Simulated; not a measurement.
# Preparing SiO2 (P4_2/mnm) as a host crystal, part 3 of 3

Aim: the runs on the perfect crystal SiO2 (P4_2/mnm) that a defect calculation needs first.

Plane-wave PAW DFT, r2SCAN; relaxation of the host's cell and atoms; PAW set soft_1 (the session's first sound run).

So far. Step 3 (Dielectric tensors of the host): The principal values of the electronic dielectric tensor are 3.41, 3.41 and 3.58. The principal values of the static dielectric tensor are 9.01, 11.60 and 11.60.

## Step 7: Defect free supercell relaxed from displaced atoms

This step: plane-wave PAW DFT, r2SCAN; relaxation of the defect-free supercell from random displacements, a test of the host's stability; PAW set soft_1.

pristine.rattled/input.yaml reads:

```yaml
crystal:
  lattice:
    - [0.0, 8.3695907132, 5.3368094992]
    - [8.3695907132, 0.0, 5.3368094992]
    - [8.3695907132, 8.3695907132, 0.0]
  atoms:
    - { symbol: Si, position: [0.0, 0.0, 0.0] }
    - { symbol: Si, position: [0.25, 0.25, 0.25] }
    - { symbol: Si, position: [0.125, 0.125, 0.125] }
    - { symbol: Si, position: [0.375, 0.375, 0.375] }
    - { symbol: O, position: [0.0, 0.0, 0.1530516746] }
    - { symbol: O, position: [0.25, 0.25, 0.4030516747] }
    - { symbol: O, position: [0.0, 0.0, 0.3469483253] }
    - { symbol: O, position: [0.25, 0.25, 0.0969483254] }
    - { symbol: O, position: [0.0280516746, 0.2219483254, 0.375] }
    - { symbol: O, position: [0.2780516747, 0.4719483254, 0.125] }
    - { symbol: O, position: [0.2219483254, 0.0280516746, 0.375] }
    - { symbol: O, position: [0.4719483254, 0.2780516747, 0.125] }
    - { symbol: Si, position: [0.0, 0.0, 0.5] }
    - { symbol: Si, position: [0.25, 0.25, 0.75] }
    - { symbol: Si, position: [0.125, 0.125, 0.625] }
    - { symbol: Si, position: [0.375, 0.375, 0.875] }
    - { symbol: O, position: [0.0, 0.0, 0.6530516746] }
    - { symbol: O, position: [0.25, 0.25, 0.9030516746] }
    - { symbol: O, position: [0.0, 0.0, 0.8469483254] }
    - { symbol: O, position: [0.25, 0.25, 0.5969483254] }
    - { symbol: O, position: [0.0280516746, 0.2219483254, 0.875] }
    - { symbol: O, position: [0.2780516747, 0.4719483254, 0.625] }
    - { symbol: O, position: [0.2219483254, 0.0280516746, 0.875] }
    - { symbol: O, position: [0.4719483254, 0.2780516747, 0.625] }
    - { symbol: Si, position: [0.0, 0.5, 0.0] }
    - { symbol: Si, position: [0.25, 0.75, 0.25] }
    - { symbol: Si, position: [0.125, 0.625, 0.125] }
    - { symbol: Si, position: [0.375, 0.875, 0.375] }
    - { symbol: O, position: [0.0, 0.5, 0.1530516746] }
    - { symbol: O, position: [0.25, 0.75, 0.4030516747] }
[... 60 atom lines left out ...]
    - { symbol: O, position: [0.5, 0.5, 0.8469483254] }
    - { symbol: O, position: [0.75, 0.75, 0.5969483254] }
    - { symbol: O, position: [0.5280516746, 0.7219483254, 0.875] }
    - { symbol: O, position: [0.7780516746, 0.9719483254, 0.625] }
    - { symbol: O, position: [0.7219483254, 0.5280516746, 0.875] }
    - { symbol: O, position: [0.9719483254, 0.7780516746, 0.625] }
basis:
  ecutwfc: 500
  xc_grid: 2
hamiltonian:
  xc: r2scan
  pseudopotentials: { kind: paw, paw: { folder: soft_1 } }
kpoints:
  mp_grid: { grid: [1, 1, 1], shift: [0.25, 0.25, 0.25] }
scf:
  occupations: { method: fermi_dirac, width: 0.01 }
  max_iter: 80
output:
  forces: true
relax:
  f_tol: 0.01
  max_steps: 120
  random_displacement: { amplitude: 0.08, seed: 8051 }
checkpoint:
  write: "../pristine.rattled.run"
  compress: false
  write_wavefunctions: false
  write_every: 100000
```

Run with:

```
$ dft run input.yaml --threads 8 --pin off --max-ram 22609MiB --backend cpu --events-out ev --progress --plain --runs-dir out
```

Numbers of over 12 decimals in the logs are rounded to 6 here.

The program printed:

```text
[...]
Crystal: 96 atoms, lattice volume = 747.688 Å³
Basis set: ecut = 500 eV, 18959 PW (Γ), exchange–correlation on 150×150×180 points (8 copies of the dense FFT grid, shifted against one another)
Bands: 352, of which v1, the nominal top of the filled ones, is band 256 counted from 1 (255 counted from 0)
Symmetry: 1 space group operations
k-points: 1
[...]
SCF iter   1: F=—  HF=-56960.104756 eV  |F-HF|=—  |Δ(HF+E_count)|=         —  Δρ=1.50e-1  dr2=1.40e2  dr2_τ=1.84e1  ethr=3.10e-3  ⟨swp⟩=6.0  Hψ=1573  notcnv=0  defer=71
[...]
SCF iter   8: F=-56940.722965 eV  HF=-56940.722965 eV  |F-HF|=1.15e-7  |Δ(HF+E_count)|=   1.91e-7  Δρ=1.34e-5  dr2=7.20e-7  dr2_τ=1.23e-7  ethr=4.88e-10  ⟨swp⟩=5.0  Hψ=1014  notcnv=0
SCF 1 converged in 8 iterations: F = -56940.722965 eV  dr2 = 7.20e-7
[...]
relax step   1: F+E_penalty+E_count = -56940.72296526 eV  Δ(F+E_penalty+E_count) = +0.000e0 eV  max|allowed force component| = 3.793e0 eV/Å  Δτ_max = 0.0000 Å  (8 SCF iters, dr2 threshold 2.50e-6 eV, accepted)
[...]
relax step   2: F+E_penalty+E_count = -56945.97648255 eV  Δ(F+E_penalty+E_count) = -5.254e0 eV  max|allowed force component| = 2.686e0 eV/Å  Δτ_max = 0.0643 Å  (6 SCF iters, dr2 threshold 1.00e-4 eV, accepted)
relax step   3: F+E_penalty+E_count = -56949.16839446 eV  Δ(F+E_penalty+E_count) = -3.192e0 eV  max|allowed force component| = 4.077e-2 eV/Å  Δτ_max = 0.0885 Å  (6 SCF iters, dr2 threshold 1.00e-4 eV, accepted)
relax step   4: F+E_penalty+E_count = -56949.16839767 eV  Δ(F+E_penalty+E_count) = -3.212e-6 eV  max|allowed force component| = 4.082e-2 eV/Å  Δτ_max = 0.0000 Å  (4 SCF iters, accepted)
relax step   5: F+E_penalty+E_count = -56949.16930850 eV  Δ(F+E_penalty+E_count) = -9.108e-4 eV  max|allowed force component| = 7.868e-4 eV/Å  Δτ_max = 0.0023 Å  (6 SCF iters, dr2 threshold 1.04e-7 eV, accepted)
[...]
SCF iter   2: F=-56949.169308 eV  HF=-56949.169308 eV  |F-HF|=7.28e-12  |Δ(HF+E_count)|=  4.15e-10  Δρ=6.13e-7  dr2=1.27e-9  dr2_τ=1.11e-10  ethr=1.00e-12  ⟨swp⟩=2.0  Hψ=557  notcnv=0
SCF 6 converged in 2 iterations: F = -56949.169308 eV  dr2 = 1.27e-9
relax step   6: F+E_penalty+E_count = -56949.16930850 eV  Δ(F+E_penalty+E_count) = -5.966e-10 eV  max|allowed force component| = 7.854e-4 eV/Å  Δτ_max = 0.0000 Å  (2 SCF iters, accepted)
[...]
SCF iter   2: F=-56949.169308 eV  HF=-56949.169308 eV  |F-HF|=4.37e-11  |Δ(HF+E_count)|=  1.09e-10  Δρ=3.20e-7  dr2=4.00e-10  dr2_τ=3.39e-11  ethr=1.00e-12  ⟨swp⟩=2.0  Hψ=612  notcnv=0
SCF 7 converged in 2 iterations: F = -56949.169308 eV  dr2 = 4.00e-10
SCF converged after 2 iterations
Free energy (F): -56949.169308 eV
[...]
Internal energy: -56949.169308 eV  (E = F + TS)
E sigma→0 (E₀):  -56949.169308 eV
Fermi energy:    13.460190 eV
[...]
--- Forces (eV/Å), atoms counted from 1 ---
  atom   1  Si     0.00042371     0.00050372    -0.00041417
  atom   2  Si    -0.00010730     0.00011616     0.00017963
  atom   3  Si     0.00012031     0.00024824    -0.00012424
  atom   4  Si    -0.00001240     0.00043525     0.00019192
  atom   5  O      0.00015418    -0.00021559    -0.00022878
  atom   6  O      0.00020916    -0.00012600     0.00003148
  atom   7  O      0.00002648     0.00007900     0.00020604
  atom   8  O     -0.00008563    -0.00041290     0.00030888
  atom   9  O      0.00011210     0.00014431    -0.00000988
  atom  10  O      0.00034361     0.00017454     0.00002264
  atom  11  O     -0.00014154    -0.00031056    -0.00004076
  atom  12  O     -0.00038043     0.00008411    -0.00037435
  atom  13  Si     0.00017514     0.00011495     0.00007533
  atom  14  Si     0.00029386    -0.00028302    -0.00008943
  atom  15  Si     0.00011115     0.00029542    -0.00027860
  atom  16  Si    -0.00008318     0.00074478    -0.00018258
  atom  17  O      0.00003036    -0.00000580     0.00062764
  atom  18  O     -0.00002072    -0.00019896     0.00029306
  atom  19  O     -0.00017743    -0.00009160     0.00028436
  atom  20  O     -0.00020699    -0.00013358    -0.00006175
  atom  21  O      0.00014096     0.00004200     0.00015218
  atom  22  O      0.00018203     0.00001180    -0.00045855
  atom  23  O      0.00004150     0.00000427    -0.00006768
  atom  24  O     -0.00001517     0.00012693     0.00011652
  atom  25  Si     0.00021149     0.00046056     0.00039386
  atom  26  Si     0.00071194     0.00018565    -0.00040210
  atom  27  Si    -0.00039469     0.00038673     0.00020022
  atom  28  Si    -0.00053101     0.00045123     0.00038003
  atom  29  O     -0.00011043    -0.00000672    -0.00008124
  atom  30  O     -0.00021859    -0.00022951    -0.00005759
  atom  31  O     -0.00011964    -0.00012210     0.00020981
  atom  32  O     -0.00015164     0.00027456     0.00010330
  atom  33  O     -0.00006336     0.00021283     0.00032360
  atom  34  O     -0.00045041     0.00018245     0.00005902
  atom  35  O     -0.00022850     0.00004308     0.00008710
  atom  36  O     -0.00038499     0.00005476    -0.00003434
  atom  37  Si     0.00039033    -0.00016288    -0.00028571
  atom  38  Si     0.00006942     0.00033096     0.00027120
  atom  39  Si     0.00003587     0.00066900     0.00051350
  atom  40  Si     0.00049119    -0.00009139     0.00023132
[...]
atom  85  Si     0.00030815    -0.00019311     0.00028633
  atom  86  Si    -0.00036519    -0.00040859     0.00001455
  atom  87  Si    -0.00002922     0.00016875    -0.00041197
  atom  88  Si    -0.00037645     0.00007234    -0.00058560
  atom  89  O     -0.00037911    -0.00060548     0.00010556
  atom  90  O      0.00021845     0.00016115     0.00011039
  atom  91  O     -0.00016431    -0.00024429    -0.00016262
  atom  92  O     -0.00000928     0.00010495    -0.00025729
  atom  93  O      0.00001254     0.00044205     0.00002585
  atom  94  O     -0.00000771     0.00031942     0.00032737
  atom  95  O      0.00007501     0.00029585    -0.00018534
  atom  96  O      0.00031736    -0.00027843    -0.00004526
  max |Σ_I F_I| component: 8.36e-3 eV/Å
--- Relaxed structure (6 steps of the walk, 6 accepted, 0 SCFs on fresh bases) ---
  F+E_penalty+E_count = -56949.16930850 eV   max|allowed force component| = 7.854e-4 eV/Å
  atoms:
    - { symbol: Si, position: [0.000370, -0.000312, 0.000940] }
    - { symbol: Si, position: [0.250370, 0.249683, 0.250945] }
    - { symbol: Si, position: [0.125372, 0.124681, 0.125945] }
    - { symbol: Si, position: [0.375371, 0.374684, 0.375943] }
    - { symbol: O, position: [0.000382, -0.000309, 0.154072] }
    - { symbol: O, position: [0.250378, 0.249691, 0.404077] }
    - { symbol: O, position: [0.000361, -0.000324, 0.347816] }
    - { symbol: O, position: [0.250363, 0.249671, 0.097816] }
    - { symbol: O, position: [0.028514, 0.221549, 0.375941] }
    - { symbol: O, position: [0.278504, 0.471539, 0.125947] }
    - { symbol: O, position: [0.222232, 0.027828, 0.375947] }
    - { symbol: O, position: [0.472226, 0.277824, 0.125948] }
    - { symbol: Si, position: [0.000365, -0.000314, 0.500945] }
    - { symbol: Si, position: [0.250374, 0.249681, 0.750944] }
    - { symbol: Si, position: [0.125371, 0.124683, 0.625944] }
    - { symbol: Si, position: [0.375369, 0.374684, 0.875945] }
    - { symbol: O, position: [0.000373, -0.000310, 0.654079] }
    - { symbol: O, position: [0.250379, 0.249689, 0.904078] }
    - { symbol: O, position: [0.000361, -0.000324, 0.847816] }
    - { symbol: O, position: [0.250363, 0.249677, 0.597812] }
    - { symbol: O, position: [0.028517, 0.221550, 0.875938] }
    - { symbol: O, position: [0.278509, 0.471540, 0.625948] }
    - { symbol: O, position: [0.222235, 0.027828, 0.875939] }
    - { symbol: O, position: [0.472226, 0.277823, 0.625947] }
    - { symbol: Si, position: [0.000367, 0.499684, 0.000945] }
    - { symbol: Si, position: [0.250376, 0.749683, 0.250939] }
    - { symbol: Si, position: [0.125365, 0.624684, 0.125946] }
    - { symbol: Si, position: [0.375365, 0.874685, 0.375948] }
    - { symbol: O, position: [0.000374, 0.499693, 0.154077] }
    - { symbol: O, position: [0.250378, 0.749692, 0.404078] }
    - { symbol: O, position: [0.000360, 0.499675, 0.347818] }
    - { symbol: O, position: [0.250360, 0.749677, 0.097812] }
    - { symbol: O, position: [0.028517, 0.721548, 0.375939] }
    - { symbol: O, position: [0.278505, 0.971539, 0.125952] }
    - { symbol: O, position: [0.222235, 0.527829, 0.375941] }
    - { symbol: O, position: [0.472227, 0.777823, 0.125947] }
    - { symbol: Si, position: [0.000371, 0.499686, 0.500944] }
    - { symbol: Si, position: [0.250371, 0.749681, 0.750945] }
    - { symbol: Si, position: [0.125369, 0.624683, 0.625945] }
    - { symbol: Si, position: [0.375373, 0.874680, 0.875942] }
    - { symbol: O, position: [0.000379, 0.499693, 0.654074] }
    - { symbol: O, position: [0.250378, 0.749691, 0.904076] }
    - { symbol: O, position: [0.000361, 0.499680, 0.847814] }
    - { symbol: O, position: [0.250361, 0.749675, 0.597816] }
    - { symbol: O, position: [0.028515, 0.721546, 0.875942] }
    - { symbol: O, position: [0.278507, 0.971539, 0.625950] }
    - { symbol: O, position: [0.222233, 0.527825, 0.875946] }
    - { symbol: O, position: [0.472227, 0.777822, 0.625950] }
    - { symbol: Si, position: [0.500368, -0.000312, 0.000943] }
    - { symbol: Si, position: [0.750371, 0.249685, 0.250943] }
    - { symbol: Si, position: [0.625366, 0.124687, 0.125945] }
    - { symbol: Si, position: [0.875368, 0.374686, 0.375947] }
    - { symbol: O, position: [0.500373, -0.000306, 0.154078] }
    - { symbol: O, position: [0.750378, 0.249695, 0.404077] }
    - { symbol: O, position: [0.500361, -0.000322, 0.347815] }
    - { symbol: O, position: [0.750362, 0.249681, 0.097810] }
    - { symbol: O, position: [0.528517, 0.221550, 0.375937] }
    - { symbol: O, position: [0.778507, 0.471539, 0.125948] }
    - { symbol: O, position: [0.722236, 0.027831, 0.375937] }
    - { symbol: O, position: [0.972228, 0.277820, 0.125949] }
    - { symbol: Si, position: [0.500369, -0.000312, 0.500941] }
    - { symbol: Si, position: [0.750371, 0.249684, 0.750944] }
    - { symbol: Si, position: [0.625364, 0.124689, 0.625945] }
    - { symbol: Si, position: [0.875369, 0.374686, 0.875944] }
[...]
- { symbol: Si, position: [0.500368, 0.499687, 0.000939] }
    - { symbol: Si, position: [0.750368, 0.749686, 0.250946] }
    - { symbol: Si, position: [0.625371, 0.624683, 0.125944] }
    - { symbol: Si, position: [0.875373, 0.874684, 0.375942] }
[...]
- { symbol: O, position: [0.528515, 0.721552, 0.375940] }
    - { symbol: O, position: [0.778506, 0.971542, 0.125947] }
    - { symbol: O, position: [0.722231, 0.527830, 0.375942] }
    - { symbol: O, position: [0.972225, 0.777820, 0.125948] }
    - { symbol: Si, position: [0.500368, 0.499687, 0.500944] }
    - { symbol: Si, position: [0.750373, 0.749684, 0.750945] }
    - { symbol: Si, position: [0.625374, 0.624685, 0.625944] }
    - { symbol: Si, position: [0.875370, 0.874684, 0.875946] }
    - { symbol: O, position: [0.500378, 0.499692, 0.654078] }
    - { symbol: O, position: [0.750378, 0.749691, 0.904077] }
    - { symbol: O, position: [0.500363, 0.499677, 0.847815] }
    - { symbol: O, position: [0.750365, 0.749680, 0.597810] }
    - { symbol: O, position: [0.528515, 0.721552, 0.875936] }
    - { symbol: O, position: [0.778502, 0.971540, 0.625951] }
    - { symbol: O, position: [0.722234, 0.527832, 0.875937] }
    - { symbol: O, position: [0.972228, 0.777821, 0.625948] }
```

Run time: 78 s. Hardware: 8 threads of Arm Neoverse V2, shared host; peak memory 2.2 GiB; 7.8 min of CPU time.

Relaxation path:

```tsv
step	energy less that of the first step (eV)	largest force component (eV/Å)
1	0.0000	3.7932
2	-5.2535	2.6861
3	-8.4454	0.0408
4	-8.4454	0.0408
5	-8.4463	0.0008
6	-8.4463	0.0008
```

The relaxation ends 88 meV an atom lower than the displaced start, with a largest force component of 7.8e-4 eV/Å.

## Step 8: Outcome

```yaml
primitive_cell_vectors_lengths: 4.185, 4.185, 2.668 Å
electronic_dielectric_constant: principal values (3.41, 3.41, 3.58)
static_dielectric_constant: principal values (9.01, 11.60, 11.60)
gap_on_the_k_mesh_of_the_response_run_pbesol: 5.52 eV
supercell_relaxed_in_its_symmetry_less_the_displaced_and_relaxed_one: 0.000 eV
energy_an_atom_at_one_point_at_less_that_on_the_dense_mesh: 0.004 eV
```

In words: Step 7: The energy fell by 8.446 eV from the randomly displaced start; the atoms end within 0.005 Å of the sites as typed, once the mean shift is taken out. The displaced cell ends within 0.01 eV of the symmetric one relaxed in its symmetry, so no lower structure shows in this supercell. The k-mesh can miss the band edges, so this gap is an upper bound at this level. All at zero temperature.

[Logs are printed without paths, hosts, clocks, repeated set-up lines and the standing remarks that a program may print on its own settings, such as how far it seeks lower states.]

[Hosts, paths, dates, database ids (printed as entryN), source tags and the programs' standing remarks are cut or masked in the printed files.]

[Runs of the host that timed out are not shown.]

[For some hosts the program warned that the k-mesh of the response run may be too coarse for force constants and the static dielectric constant; such warnings are not always shown.]
